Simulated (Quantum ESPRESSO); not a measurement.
## Li2O (Fm-3m): the LO frequency by hand

How high does the longitudinal optical mode of Li2O (Fm-3m) lie, given the transverse one, the Born charge and ε∞?

Method: DFT LDA, scalar-relativistic, plane waves, PseudoDojo norm-conserving pseudopotentials, in Quantum ESPRESSO 7.5.

## Step 1: The relaxed structure

The structure is cubic, space group Fm-3m (No. 225). The conventional cell has a = 4.491 Å, b = 4.491 Å, c = 4.491 Å, α = 90.00°, β = 90.00°, γ = 90.00°. Li has 4 O at 1.94 Å nearest. O has 8 Li at 1.94 Å nearest. Farther neighbours and most contacts between anions are not listed.

Structure file:

```xyz
3
Lattice="-2.2455 0.0000 2.2455 0.0000 2.2455 2.2455 -2.2455 2.2455 0.0000" Properties=species:S:1:pos:R:3 pbc="T T T"
Li   -3.3683    3.3683    3.3683
Li   -1.1228    1.1228    1.1228
O     0.0000    0.0000    0.0000
```

This is the cell after its relaxation at this level of theory, not the database cell from which that began.

## Step 2: What the response run gave

A linear-response run on the relaxed cell, with the response to an electric field; only its zone-centre results are used. Cutoff 84 Ry, k mesh 8×8×8.

The program printed:

```text
[banners, grids, parts of the stress and lines that vanish by symmetry left out]
Program PHONON v.7.5
     Reading xml data from directory:

[...]
Exchange-correlation= PW
                           (   1   4   0   0   0   0   0)
[...]
(   8 q-points):
[...]
kinetic-energy cut-off    =      84.0000  Ry
     charge density cut-off    =     336.0000  Ry
     convergence threshold     =      1.0E-18
[...]
Exchange-correlation= PW
                           (   1   4   0   0   0   0   0)
[...]
q = (   0.0000000   0.0000000   0.0000000 )
     49 Sym.Ops. (with q -> -q+G )
     G cutoff =  613.0302  (  16049 G-vectors)     FFT grid: ( 36, 36, 36)
     number of k points=    29
[...]
Mode symmetry, O_h (m-3m)  point group:
[...]
Dielectric constant
[...]
End of electric fields calculation
          Dielectric constant in cartesian axis
          (       2.896850575       0.000000000       0.000000000 )
          (       0.000000000       2.896850575      -0.000000000 )
          (      -0.000000000      -0.000000000       2.896850575 )
          Effective charges (d Force / dE) in cartesian axis without acoustic sum rule applied (asr)
           atom    1  Li    Mean Z*:        0.88901
      Ex  (        0.88901       -0.00000       -0.00000 )
      Ey  (       -0.00000        0.88901        0.00000 )
      Ez  (       -0.00000        0.00000        0.88901 )
           atom    2  Li    Mean Z*:        0.88901
      Ex  (        0.88901        0.00000        0.00000 )
      Ey  (        0.00000        0.88901        0.00000 )
      Ez  (        0.00000       -0.00000        0.88901 )
           atom    3  O     Mean Z*:       -1.77766
      Ex  (       -1.77766       -0.00000        0.00000 )
      Ey  (        0.00000       -1.77766       -0.00000 )
      Ez  (        0.00000       -0.00000       -1.77766 )
          Effective charges Sum: Mean:        0.00035
[...]
Effective charges (d Force / dE) in cartesian axis with asr applied:
           atom    1  Li    Mean Z*:        0.88889
[...]
atom    2  Li    Mean Z*:        0.88889
[...]
atom    3  O     Mean Z*:       -1.77778
[...]
Representation #   1 modes #   1   2   3
[...]
End of self-consistent calculation
     Convergence has been achieved
     Representation #   2 modes #   4   5   6
[...]
End of self-consistent calculation
     Convergence has been achieved
     Representation #   3 modes #   7   8   9
[...]
End of self-consistent calculation
     Convergence has been achieved
[...]
freq (   9-   9) =        702.2  [cm-1]   --> A'
[...]
Mode symmetry, C_2v (mm2)  point group:
[...]
q = (    0.500000000   0.000000000   0.500000000 )
[...]
Mode symmetry, C_2v (mm2)  point group:
     freq (   1-   1) =        252.3  [cm-1]   --> B_2  D_4  S_4
     freq (   2-   2) =        301.8  [cm-1]   --> B_1  D_3  S_3
     freq (   3-   3) =        401.0  [cm-1]   --> A_1  D_1  S_1
     freq (   4-   4) =        443.0  [cm-1]   --> B_2  D_4  S_4
     freq (   5-   5) =        450.1  [cm-1]   --> A_2  D_2  S_2
     freq (   6-   6) =        481.9  [cm-1]   --> B_2  D_4  S_4
     freq (   7-   7) =        531.4  [cm-1]   --> B_1  D_3  S_3
     freq (   8-   8) =        621.3  [cm-1]   --> A_1  D_1  S_1
     freq (   9-   9) =        671.2  [cm-1]   --> A_1  D_1  S_1
[...]
Mode symmetry, D_4h(4/mmm) point group:
[...]
Convergence has been achieved
[...]
q = (    0.000000000  -1.000000000   0.000000000 )
[...]
freq (    8) =      18.581008 [THz] =     619.795714 [cm-1]
     freq (    9) =      22.687665 [THz] =     756.779034 [cm-1]
[...]
Mode symmetry, D_4h(4/mmm) point group:
     freq (   1-   1) =        263.9  [cm-1]   --> B_1u X_2' M_2'
     freq (   2-   3) =        307.6  [cm-1]   --> E_g  X_5  M_5
     freq (   4-   5) =        386.3  [cm-1]   --> E_u  X_5' M_5'
     freq (   6-   6) =        488.7  [cm-1]   --> A_2u X_4' M_4'
     freq (   7-   8) =        619.8  [cm-1]   --> E_u  X_5' M_5'
     freq (   9-   9) =        756.8  [cm-1]   --> A_1g X_1  M_1
[...]
Mode symmetry, D_2d (-42m) point group:
[...]
Convergence has been achieved
[...]
Convergence has been achieved
[...]
Convergence has been achieved
     Representation #   4 mode #   4
[...]
Convergence has been achieved
     Representation #   5 mode #   5
[...]
Convergence has been achieved
     Representation #   6 modes #   6   7
[...]
End of self-consistent calculation
     Convergence has been achieved
     Representation #   7 modes #   8   9
[...]
End of self-consistent calculation
     Convergence has been achieved
[...]
q = (   -0.500000000  -1.000000000   0.000000000 )
[...]
freq (    1) =       8.449726 [THz] =     281.852514 [cm-1]
     freq (    2) =       8.728510 [THz] =     291.151765 [cm-1]
     freq (    3) =      11.860119 [THz] =     395.611000 [cm-1]
     freq (    4) =      13.282382 [THz] =     443.052565 [cm-1]
[...]
freq (    8) =      20.137627 [THz] =     671.718918 [cm-1]
     freq (    9) =      20.654550 [THz] =     688.961612 [cm-1]
[...]
Mode symmetry, D_2d (-42m) point group:
     freq (   1-   1) =        281.9  [cm-1]   --> B_1  X_2  W_1'
     freq (   2-   2) =        291.2  [cm-1]   --> A_2  X_4  W_2'
     freq (   3-   3) =        395.6  [cm-1]   --> B_2  X_3  W_2
     freq (   4-   5) =        443.1  [cm-1]   --> E    X_5  W_3
     freq (   6-   7) =        490.7  [cm-1]   --> E    X_5  W_3
     freq (   8-   8) =        671.7  [cm-1]   --> B_2  X_3  W_2
     freq (   9-   9) =        689.0  [cm-1]   --> A_1  X_1  W_1

   JOB DONE.
```

```csv
quantity,value
cell volume Ω (Å³),22.646
mass of Li (u),6.940
mass of O (u),15.999
"Born charge of Li, raw (e)",0.889
"Born charge of O, raw (e)",-1.778
ε∞,2.897
ω(TO) after the sum rule (cm⁻¹),481.0
```

## Step 3: The calculation

The charges must sum to zero over the cell; taking off their mean, 0.000 e, leaves Z* = -1.778 e on O. In the polar mode O moves against the two Li, so the reduced mass is μ = 16.00 × 13.88 / 29.88 = 7.432 u.

A longitudinal wave builds up a field that adds to the restoring force: ω(LO)² = ω(TO)² + 4π Z*² / (μ Ω ε∞), in Hartree atomic units. With μ = 13548 electron masses and Ω = 152.82 bohr³ the second term is 6.6217e-06 Ha², or 318964 cm⁻² (1 Ha = 219474.6 cm⁻¹).

So ω(LO) = √(231399 + 318964) = 741.9 cm⁻¹, and by the Lyddane-Sachs-Teller relation ε₀ = ε∞ (ω(LO)/ω(TO))² = 6.89.

## Step 4: Check against the program

The analysis program adds the same non-analytic term to the full matrix, here for q along (1 0 0).

The program printed:

```text
[banners, grids, parts of the stress and lines that vanish by symmetry left out]
[banner, memory and clock lines left out]
Program DYNMAT v.7.5

     Reading Dynamical Matrix from file x.dyn1
     ...Force constants read
     ...epsilon and Z* read

     Polarizability (A^3 units)
     multiply by 0.612639 for Clausius-Mossotti correction
         3.418379    0.000000   -0.000000
         0.000000    3.418379   -0.000000
         0.000000   -0.000000    3.418379

     IR activities are in (D/A)^2/amu units

# mode   [cm-1]    [THz]      IR
    1     -0.00   -0.0000    0.0000
    2     -0.00   -0.0000    0.0000
[...]
8    562.80   16.8723    0.0000
    9    741.86   22.2404    9.8109

[end of the log left out, with the tail of the file of modes that dynmat.x writes under the same name]
```

ε₀ comes from the program's run without a direction of q.

```csv
quantity,by hand,program
ω(LO) (cm⁻¹),741.9,741.9
ε₀,6.89,6.89
```

## Step 5: Results

```json
{
 "TO mode": "481.0 cm⁻¹",
 "LO mode": "741.9 cm⁻¹",
 "static dielectric constant": "6.890"
}
```

What this shows: The LO mode of Li2O (Fm-3m) lies at 742 cm⁻¹, 261 cm⁻¹ above the TO mode; the formula meets the program within 0.1 cm⁻¹, as it must for a cubic crystal with one polar mode. ω(LO)² − ω(TO)² goes with Z*²/ε∞: an error of 5 % in ε∞ would move the LO mode by 10.3 cm⁻¹, and semilocal functionals tend to overestimate ε∞. These are harmonic values at zero temperature, at the volume of this functional, for the structure held cubic; stability elsewhere in the zone is no part of this calculation.

Measured cost of this study's runs, whether or not they are used above (LDA, Li2O, 3 atoms, k-mesh 8×8×8, cutoff 84 Ry), on shared hosts:

| program | run | q-mesh | hardware | runs | wall time |
| --- | --- | --- | --- | --- | --- |
| Quantum ESPRESSO's pw.x | SCF | – | 4 MPI ranks of Arm Neoverse V1 | 1 | 3.5 s |
| Quantum ESPRESSO's ph.x | phonons by linear response | 4×4×4 | 4 MPI ranks of Arm Neoverse V1 | 1 | 22 min |
| Quantum ESPRESSO's dynmat.x | zone-centre modes, IR and Raman | – | 1 thread of Arm Neoverse V1 | 2 | 0.45 s each |

Each time is that of one step. Some steps read the files of earlier runs, which need not all be listed here.

[Host names and launcher messages were left out of these logs when they were recorded.]

[Logs are printed without paths, hosts, clocks, repeated set-up lines and the standing remarks that a program may print on its own settings, such as how far it seeks lower states.]

[Hosts, paths, dates, database ids (printed as entryN), source tags and the programs' standing remarks are cut or masked in the printed files.]
